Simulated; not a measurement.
**Ca2RuO4: checking a spin model with pencil and paper**

Task: from a short table of exchange couplings for Ca2RuO4, derive the molecular field and what follows from it.

Program: an electronic-structure code. Level of theory: PBEsol with U = 2 eV on Ru d; plane-wave spin-polarised DFT, collinear, default PAW files, exchange couplings from one run's states. Results are calculated unless marked as measured.

The experiments to compare with:

For Ca2RuO4, orthorhombic layered perovskite (Pbca) (floating-zone single crystal, undoped), “Magnetization reversal and negative volume thermal expansion in Fe doped Ca2RuO4” (2016, arxiv:1605.06352) gives, by SQUID magnetization: ordering temperature (Neel temperature) 110 K [from field-cooled magnetization measured in 0.1 T].

In doubt: warnings of the run leave room for a lower electronic state (in some of the runs), so energies may not be the lowest and differences between runs may mislead; couplings from runs with rigid moments are approximate, which bears on exchange couplings and what follows from them.

### 1. The starting structure

The structure is orthorhombic, space group Pbca (No. 61). Conventional cell: a = 5.394 Å, b = 5.600 Å, c = 11.765 Å, α = 90.00°, β = 90.00°, γ = 90.00°. Ca has 6 O at 2.29 to 2.59 Å nearest. Ru has 6 O at 1.97 to 2.02 Å nearest. Nearest to O lie 2 Ru at 2.00 to 2.02 Å and 3 Ca at 2.29 to 2.59 Å. Nearest to O lie 1 Ru at 1.97 Å and 3 Ca at 2.29 to 2.40 Å. Farther neighbours and most contacts between anions are not listed.

### 2. The couplings

Contents of input.yaml:

```yaml
crystal:
  lattice:
    - [5.3945, 0.0, 0.0]
    - [0.0, 5.5999, 0.0]
    - [0.0, 0.0, 11.7653]
  atoms:
    - { symbol: Ca, position: [0.0042, 0.0559, 0.3524] }
    - { symbol: Ca, position: [0.4958, 0.9441, 0.8524] }
    - { symbol: Ca, position: [0.5042, 0.4441, 0.6476] }
    - { symbol: Ca, position: [0.9958, 0.5559, 0.1476] }
    - { symbol: Ca, position: [0.9958, 0.9441, 0.6476] }
    - { symbol: Ca, position: [0.5042, 0.0559, 0.1476] }
    - { symbol: Ca, position: [0.4958, 0.5559, 0.3524] }
    - { symbol: Ca, position: [0.0042, 0.4441, 0.8524] }
    - { symbol: Ru, position: [0.0, 0.0, 0.0], spin: 1.0 }
    - { symbol: Ru, position: [0.5, 0.0, 0.5], spin: -1.0 }
    - { symbol: Ru, position: [0.5, 0.5, 0.0], spin: -1.0 }
    - { symbol: Ru, position: [0.0, 0.5, 0.5], spin: 1.0 }
    - { symbol: O, position: [0.1961, 0.3018, 0.0264] }
    - { symbol: O, position: [0.3039, 0.6982, 0.5264] }
    - { symbol: O, position: [0.6961, 0.1982, 0.9736] }
    - { symbol: O, position: [0.8039, 0.8018, 0.4736] }
    - { symbol: O, position: [0.8039, 0.6982, 0.9736] }
    - { symbol: O, position: [0.6961, 0.3018, 0.4736] }
    - { symbol: O, position: [0.3039, 0.8018, 0.0264] }
    - { symbol: O, position: [0.1961, 0.1982, 0.5264] }
    - { symbol: O, position: [0.9327, 0.9782, 0.1645] }
    - { symbol: O, position: [0.5673, 0.0218, 0.6645] }
    - { symbol: O, position: [0.4327, 0.5218, 0.8355] }
    - { symbol: O, position: [0.0673, 0.4782, 0.3355] }
    - { symbol: O, position: [0.0673, 0.0218, 0.8355] }
    - { symbol: O, position: [0.4327, 0.9782, 0.3355] }
    - { symbol: O, position: [0.5673, 0.4782, 0.1645] }
    - { symbol: O, position: [0.9327, 0.5218, 0.6645] }
magnetization:
  spin_polarized: true
kpoints:
  mp_grid: { grid: [4, 4, 2] }
  band_path:
    path:
      - [0.0, 0.0, 0.0]
      - [0.5, 0.0, 0.0]
      - [0.5, 0.5, 0.0]
      - [0.0, 0.0, 0.0]
      - [0.0, 0.0, 0.5]
      - [0.5, 0.5, 0.5]
      - [0.0, 0.5, 0.0]
    npoints: 11
hamiltonian:
  xc: pbesol
  hubbard:
    sites: [{ species: Ru, l: d, u_eff: 2.0, starting_ns: occupation_matrices }]
    projectors: ortho-atomic
scf:
  occupations: { method: fermi_dirac, width: 0.1 }
  lower_state_search: "off"
output:
  write_bands: true
  eigenstates:
    nscf_kmesh: { grid: [6, 6, 4] }
    top_band: c180
    exchange_couplings: { magnetic: [{ species: Ru }] }
checkpoint:
  read: ground.run
```

Command:

```console
> dft run input.yaml --threads 32 --pin off --max-ram 92160MiB --backend cuda --events-out ev --progress --plain --runs-dir out --max-vram 78GiB
```

Numbers of over 12 decimals in the logs are rounded to 6 here.

Output:

```text
[...]
k-point 17 ↓: bands = ["-63.8225", "-63.8225", "-62.7844", "-62.7844", "-34.3486", "-34.3486", "-33.6374", "-33.6374", "-33.5997", "-33.5997", "-32.9631", "-32.9631", "-32.7031", "-32.7031", "-32.6799", "-32.6799", "-28.7560", "-28.7560", "-28.7531", "-28.7531", "-28.7458", "-28.7458", "-28.7428", "-28.7428", "-10.5291", "-10.5291", "-10.5104", "-10.5104", "-10.4486", "-10.4486", "-10.4314", "-10.4314", "-10.0670", [...]
Occupation matrices written to <dir>
[key lines of the parts left out:]
SCF converged after 14 iterations
```

Elapsed: 94 s, on 1 × NVIDIA GB200 with 32 threads of Arm Neoverse V2, shared host; peak memory 8.5 GiB.

This run about the antiferromagnetic state, at constrained moments, gave the couplings below. The convention is E = −Σ J_ij e_i·e_j over ordered pairs of unit vectors, so every pair counts twice and J > 0 favours parallel moments. The Ru atoms that carry the moments see the same couplings, so one of them stands for all; s is +1 for neighbours whose moment is parallel in this state and −1 for opposed ones.

| distance (Å) | neighbours z | s | J (meV) |
| --- | --- | --- | --- |
| 3.89 | 4 | -1 | -5.01 |
| 5.39 | 2 | +1 | -0.232 |
| 5.60 | 2 | +1 | -0.289 |
| 6.47 | 4 | -1 | -0.216 |

Shells beyond 6.47 Å are left out: from this cut on the running sum stays, over the next shells, within 2.5 % of the sum out to 10.8 Å, so closeness to the program's value is partly built in; the exercise shows the formula.

### 3. Mean-field temperature

In mean field each spin sees h = 2 J₀ m along its own direction, with J₀ = Σ z s J (the 2 comes from counting each pair twice). For classical unit spins m = coth x − 1/x with x = h/k_BT, which is x/3 for small x, so order sets in at k_BT = 2 J₀/3.

| distance (Å) | z × s × J | term (meV) | running J₀ (meV) | 2 J₀/3k_B (K) |
| --- | --- | --- | --- | --- |
| 3.89 | 4 × (-1) × (-5.01) | 20.0 | 20.0 | 155 |
| 5.39 | 2 × (+1) × (-0.232) | -0.464 | 19.6 | 151 |
| 5.60 | 2 × (+1) × (-0.289) | -0.578 | 19.0 | 147 |
| 6.47 | 4 × (-1) × (-0.216) | 0.864 | 19.9 | 154 |

With k_B = 0.08617 meV/K: T = 2 × 19.86 / (3 × 0.08617) = 154 K. The program, summing all shells, gives 151 K.

### 4. Energies of other orders

The energy of a collinear order is −Σ z s J a spin, with the signs s of that order. Summed by program over every pair out to 10.8 Å, against the free energies of self-consistent runs at a smearing of 0.1 eV (meV a magnetic atom, above «antiferro +−−+»; q in fractions of the reciprocal vectors of the smallest cell):

| typed order | from the couplings | self-consistent | largest moment (μB) |
| --- | --- | --- | --- |
| antiferro ++−− | 0.583 | 0.478 | 1.04 |
| ferri +++− | 20.3 | 10.4 | 1.07 |
| antiferro +−+− | 39.1 | 20.4 | 1.07 |
| ferro ++++ | 41.7 | 22.9 | 1.07 |

### 5. What came out

- J₀ from the table: 19.9 meV
- mean-field temperature by hand: 154 K
- mean-field temperature of the program: 151 K

The table gives J₀ = 19.9 meV and a mean-field temperature of 154 K, 1.5 % from the program's value. Summed by distance, the neighbours at 3.89 Å support the order most, with 20.0 meV. The negative terms, 2 of 4, work against the order and lower J₀ by 1.04 meV together. The couplings miss the energies of the other orders by up to 95 %; leaving out the last 1 Å of pairs moves the sums by up to 0.0153 meV. Fluctuations lower the estimate: 67.1 K by Tyablikov, against 151 K in mean field. Possible causes of the miss against experiment: the U used is a customary value (see the range over U); classical spins order lower than quantum ones.

To bear in mind: The temperatures are classical; the common factor (S+1)/S = 2 would raise each of them, so which level comes nearest to experiment can rest on a cancellation. In sibling runs with other settings (the kind of rotation, the functional, the Hubbard U and Hund's J; 6 of 6 at rigid moments) the mean-field temperature, where this order stays the lowest by its couplings, runs from 126 to 194 K. This exercise is set only for crystals whose listed pairs give the program's mean-field value within 4 %, so that agreement is no test of the method. Temperatures are for classical spins of fixed length. The cell is a database entry; whether it is the phase that this substance takes at low temperature was not checked, so the results belong to this structure alone. The self-consistent state leaves out spin–orbit coupling, though moments sit on 4d or 5d atoms. The program's own search for lower states was off in the run that this rests on.

Comparison with the measured values:

| quantity | measured | mean field, by hand | Tyablikov |
| --- | --- | --- | --- |
| ordering temperature (K) | 110 | 154 (+39.7 %) | 67 (-39.0 %) |

Measured values from arxiv:1605.06352 (2016).

**Verdict.** For the ordering temperature, of the levels listed nearest comes Tyablikov (-39.0 %) and farthest mean field, by hand (+39.7 %). No cell relaxation is part of this session.

[Logs and program files are shortened in this print: banners, set-up blocks, solver, clock and traceback lines can be left out without a mark of their own.]

[Logs are printed without paths, hosts, clocks, repeated set-up lines and the standing remarks that a program may print on its own settings, such as how far it seeks lower states.]

[Hosts, paths, dates, database ids (printed as entryN), source tags and the programs' standing remarks are cut or masked in the printed files.]

[Where a cell is said to come from a database of computed structures, the database is the Materials Project.]
